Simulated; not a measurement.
# Charge state 0 of Ni_Mg in MgH2 (P4_2/mnm), part 3 of 3

How does the lattice of MgH2 (P4_2/mnm) respond to Ni_Mg at charge 0, and which states lie at the filling edge? The model is a cell of 72 host atoms with 1 Mg taken out and 1 Ni put in.

Plane-wave PAW DFT, PBEsol; relaxation and single points of a defect supercell.

So far. Step 3 (Single point): Under PBEsol at the first k-point of a 2×2×2 shifted mesh, the highest filled state is spin up, spread over 7 of 72 atoms, and the lowest empty one, 0.91 eV above it, is spin down, spread over 5 of 72 atoms.

## 4. A variation

Level of this step: plane-wave PAW DFT, PBEsol; relaxation of a defect supercell at fixed charge, one choice changed.

The first relaxation is repeated from another random start, with a change in its input.

File q0_M2.try0/input.yaml:

```yaml
crystal:
  lattice:
    - [8.95437031, 0.0, 0.0]
    - [0.0, 8.95437031, 0.0]
    - [0.0, 0.0, 9.0232221]
  atoms:
    - { symbol: Mg, position: [0.25, 0.25, 0.16666667] }
    - { symbol: Mg, position: [0.0, 0.0, 0.0] }
[... 12 atom lines left out ...]
    - { symbol: H, position: [0.34777188, 0.34777188, 0.66666667] }
[... 12 atom lines left out ...]
    - { symbol: H, position: [0.40222812, 0.59777188, 0.5] }
[... 4 atom lines left out ...]
    - { symbol: H, position: [0.34777188, 0.84777188, 0.66666667] }
    - { symbol: H, position: [0.40222812, 0.59777188, 0.83333333] }
    - { symbol: H, position: [0.15222812, 0.65222812, 0.66666667] }
[... 12 atom lines left out ...]
    - { symbol: H, position: [0.59777188, 0.40222812, 0.5] }
[... 2 atom lines left out ...]
    - { symbol: H, position: [0.84777188, 0.34777188, 0.66666667] }
[... 2 atom lines left out ...]
    - { symbol: H, position: [0.59777188, 0.40222812, 0.83333333] }
[... 1 atom line left out ...]
    - { symbol: Mg, position: [0.5, 0.5, 0.0] }
[... 5 atom lines left out ...]
    - { symbol: Mg, position: [0.5, 0.5, 0.33333333] }
[... 5 atom lines left out ...]
    - { symbol: Ni, position: [0.5, 0.5, 0.66666667], spin: 4.0 }
[... 2 atom lines left out ...]
    - { symbol: H, position: [0.65222812, 0.65222812, 0.66666667] }
    - { symbol: H, position: [0.59777188, 0.90222812, 0.83333333] }
  host:
    repeats: [2, 2, 3]
    atoms:
      - { symbol: Mg, position: [0.5, 0.5, 0.5] }
      - { symbol: Mg, position: [0.0, 0.0, 0.0] }
      - { symbol: H, position: [0.69554375, 0.69554375, 0.0] }
      - { symbol: H, position: [0.80445625, 0.19554375, 0.5] }
      - { symbol: H, position: [0.30445625, 0.30445625, 0.0] }
      - { symbol: H, position: [0.19554375, 0.80445625, 0.5] }
basis:
  ecutwfc: 420
  xc_grid: 2
hamiltonian:
  xc: pbesol
kpoints:
  mp_grid: { grid: [1, 1, 1], shift: [0.25, 0.25, 0.25] }
magnetization:
  spin_polarized: true
  initial_magnetization: 4
  spin_locking: { lock_magnetization: hard }
scf:
  occupations: { method: fixed }
  max_iter: 80
output:
  forces: true
  charged_corrections:
    epsilon: [4.16, 4.16, 4.21]
    static_epsilon: [11.89, 11.89, 8.5]
    defect_position: [0.5, 0.5, 0.666667]
relax:
  f_tol: 0.02
  max_steps: 40
  random_displacement: { amplitude: 0.05, seed: 9694 }
```

On the command line:

```sh
dft run input.yaml --threads 4 --pin off --max-ram 7536MiB --backend cpu --events-out ev --progress --plain --runs-dir out
```

Numbers of over 12 decimals in the logs are rounded to 6 here.

Log:

```text
[...]
Crystal: 72 atoms, lattice volume = 723.489 Å³
Basis set: ecut = 420 eV, 14111 PW (Γ), exchange–correlation on 120×120×128 points (8 copies of the dense FFT grid, shifted against one another)
Bands: 222, of which v1, the nominal top of the filled ones, is band 148 counted from 1 (147 counted from 0)
Symmetry: 1 space group operations
k-points: 1
[...]
Starting moments: Σ|m| = 4 μB on 1 of 72 sites
[...]
SCF iter   1: F=—  HF=-50569.539656 eV  |F-HF|=—  |Δ(HF+E_count)|=         —  Δρ=9.93e-2 (↑9.93e-2 ↓8.89e-2)  dr2=2.94e2  dr2_m=3.13e-1  M=4.000 μB ∫|m|=4.945 μB  β_m=0.30  ethr=3.10e-3  ⟨swp⟩=5.0  Hψ=1252  notcnv=0  defer=135
[...]
SCF iter  26: F=-50539.651971 eV  HF=-50539.651971 eV  |F-HF|=1.34e-7  |Δ(HF+E_count)|=   1.70e-6  Δρ=7.35e-6 (↑9.69e-7 ↓7.35e-6)  dr2=1.93e-7  dr2_m=8.33e-8  M=4.000 μB ∫|m|=4.061 μB  ethr=3.38e-9  ⟨swp⟩=2.0  Hψ=1052  notcnv=0
at 1 of the mixer's solves, the last at iteration 19, it left a direction of its history that read negative out of its fit and stepped the other way along it
SCF 1 converged in 26 iterations: F = -50539.651971 eV  dr2 = 1.93e-7
[...]
relax step   1: F+E_penalty+E_count = -50539.65197056 eV  Δ(F+E_penalty+E_count) = +0.000e0 eV  max|allowed force component| = 1.007e0 eV/Å  Δτ_max = 0.0000 Å  (26 SCF iters, dr2 threshold 1.00e-5 eV, accepted)
[...]
relax step   2: F+E_penalty+E_count = -50540.77599896 eV  Δ(F+E_penalty+E_count) = -1.124e0 eV  max|allowed force component| = 4.893e-1 eV/Å  Δτ_max = 0.1948 Å  (29 SCF iters, dr2 threshold 6.33e-5 eV, accepted)
[...]
relax step   5: F+E_penalty+E_count = -50540.98664274 eV  Δ(F+E_penalty+E_count) = -2.257e-3 eV  max|allowed force component| = 9.128e-3 eV/Å  Δτ_max = 0.0115 Å  (10 SCF iters, accepted)
NSCF: frozen V_eff on 1 k-points
[...]
SCF converged after 10 iterations
Stability checked in part: among states of this total moment the steps that led to this state did not find it unstable. No probe was made; neither looks for a lower state of another moment (fixed_total_moment; see scf.lower_state_search)
Magnetization: 4.0000 μB (150.0000 up, 146.0000 down)
Absolute magnetization: 4.0840 μB (∫|ρ↑−ρ↓|, with the PAW one-centre terms)
[...]
Per-site moments (μB) at R_I (Å): [(0.00599497, 0.792219), (0.00321111, 0.799346), (0.0074262, 0.787387), [... 69 left out ...]
Free energy (F): -50540.986643 eV
[...]
Internal energy: -50540.986643 eV  (E = F + TS)
E sigma→0 (E₀):  -50540.986643 eV
Fermi energy:    3.869296 (↑ 5.728728, ↓ 1.950537) eV
[...]
--- Forces (eV/Å), atoms counted from 1 ---
  atom   1  Mg    -0.00004931    -0.00045788    -0.00502418
  atom   2  Mg    -0.00235457     0.00268146    -0.00329425
  [... 12 atoms left out ...]
  atom  15  H     -0.00282305    -0.00477212    -0.00112104
  [... 12 atoms left out ...]
  atom  28  H     -0.00253882     0.00185407    -0.00236156
  [... 5 atoms left out ...]
  atom  34  H     -0.00375586     0.00131395     0.00423028
  [... 13 atoms left out ...]
  atom  48  H      0.00448453    -0.00201831    -0.00607359
  [... 4 atoms left out ...]
  atom  53  H      0.00279846     0.00229825    -0.00123166
  atom  54  H      0.00470002    -0.00410134     0.00729453
  [... 1 atom left out ...]
  atom  56  Mg    -0.00354005    -0.00136271    -0.00354515
  [... 5 atoms left out ...]
  atom  62  Mg     0.00491530     0.00026093     0.00054177
  [... 5 atoms left out ...]
  atom  68  Ni    -0.00538336     0.00052948    -0.00025963
  [... 2 atoms left out ...]
  atom  71  H      0.00389986     0.00713649     0.00199031
  [... 1 atom left out ...]
  max |Σ_I F_I| component: 7.09e-6 eV/Å
--- Band table (eV) ---
[...]
--- Relaxed structure (5 steps of the walk, 5 accepted, 0 SCFs on fresh bases) ---
  F+E_penalty+E_count = -50540.98664274 eV   max|allowed force component| = 9.128e-3 eV/Å
  atoms:
    - { symbol: Mg, position: [0.249738, 0.249521, 0.166864] }
    - { symbol: Mg, position: [-0.000248, 2.560814096381819e-5, -0.000270] }
[...]
- { symbol: H, position: [0.366201, 0.366243, 0.665938] }
[...]
- { symbol: H, position: [0.407454, 0.586247, 0.528325] }
[...]
- { symbol: H, position: [0.406865, 0.585488, 0.805098] }
[...]
- { symbol: H, position: [0.592415, 0.414573, 0.528240] }
    [... 4 atoms left out ...]
    - { symbol: H, position: [0.655342, 0.146666, 0.667455] }
    - { symbol: H, position: [0.591698, 0.413799, 0.805250] }
    [... 1 atom left out ...]
    - { symbol: Mg, position: [0.499209, 0.499619, -0.006975] }
    [... 5 atoms left out ...]
    - { symbol: Mg, position: [0.499647, 0.500398, 0.340546] }
    [... 5 atoms left out ...]
    - { symbol: Ni, position: [0.499649, 0.499851, 0.666732] }
    [... 2 atoms left out ...]
    - { symbol: H, position: [0.633047, 0.633407, 0.667577] }
    [... 1 atom left out ...]
```

Run time: 3.4 min. Hardware: 4 threads of Arm Neoverse N1, shared host; peak memory 1.8 GiB; 13 min of CPU time.

The change under test: higher spin. Keys that steer the run, such as step limits, occupations and the start, can differ too, as the input shows.

The steps of the relaxation:

```csv
step,energy less that of the first step (eV),largest force component (eV/Å)
1,0.0000,1.0068
2,-1.1240,0.4893
3,-1.3154,0.1351
4,-1.3324,0.0353
5,-1.3347,0.0091
```

The atoms that moved most (Å, from the sites as typed, ahead of the random displacement, the mean shift of all atoms taken out):

```csv
atom,dx,dy,dz,length
H34,0.046,-0.110,-0.256,0.282
H48,-0.043,0.111,0.254,0.281
H28,0.051,-0.103,0.255,0.279
H54,-0.050,0.104,-0.254,0.279
H71,-0.167,-0.168,0.007,0.237
H15,0.170,0.166,-0.007,0.237
H47,-0.057,0.065,0.032,0.093
H21,0.056,-0.065,-0.033,0.092
```

With the change (higher spin) the relaxation ends 3.717 eV above the first.

From the caveats of place-levels on the PBEsol run of this state at a 2×2×2 shifted mesh, each cut to its opening words:

- charge 0 (2 μB): its displacements don't fall off away from the defect: farther atoms stand 0.013 Å off the host's places
- charge 0 (2 μB): flagged: stability check not made

The relaxation ends 19 meV an atom lower than the displaced start, with a largest force component of 0.0091 eV/Å.

## 5. Summary of results

```yaml
charge: 0
total_moment: 2.00 μB, locked in the input
energy_gained_in_the_first_finished_relaxation_of_this_state_as_set_up: 1.52 eV, from the randomly displaced start
largest_displacement_from_the_ideal_sites: 0.28 Å
neighbours_of_ni68: H 1.68, H 1.68, H 1.68, H 1.68, H 1.69, H 1.69 Å
move_of_ni68_off_its_site: 0.00 Å
highest_filled_state_at_the_first_k_point: spin up, spread over 7 of 72 atoms
lowest_empty_state_at_the_first_k_point: 0.91 eV above it, spin down, spread over 5 of 72 atoms
largest_moment_in_an_atom_s_sphere: 1.01 μB on Ni68
largest_contact_hyperfine_coupling: 54 MHz (61Ni, Ni68)
```

**Reading.** At charge 0 the cell relaxes by 1.52 eV from its start (a figure that depends in part on that start) in its first finished relaxation; after the last one (PBEsol) atoms stand up to 0.28 Å from the ideal sites; at the first k-point the highest filled state is spread over 7 of 72 atoms and the lowest empty one lies 0.91 eV above it. place-levels (PBEsol) holds charge 0 at 2 μB (lowest) and 0 μB (0.35 eV over the lowest), and puts (+1/0) at 1.72 eV and (0/−1) at 2.78 eV above the valence top, with a gap of 3.47 eV. The energy fell by 1.524 eV from the randomly displaced start; against the sites as typed, H28 ends farthest off, by 0.28 Å, once the mean shift is taken out. With the change (higher spin) the relaxation ends 3.717 eV above the first. Limits: the images are only 9.0 Å apart; PBEsol makes the gap too small and tends to spread out bound carriers.

[Logs are printed without paths, hosts, clocks, repeated set-up lines and the standing remarks that a program may print on its own settings, such as how far it seeks lower states.]

[Hosts, paths, dates, database ids (printed as entryN), source tags and the programs' standing remarks are cut or masked in the printed files.]

[A defect's name tells the site on which it was built; relaxed atoms can leave that site.]

[For some hosts the program warned that the k-mesh of the response run may be too coarse for force constants and the static dielectric constant; such warnings are not shown here.]
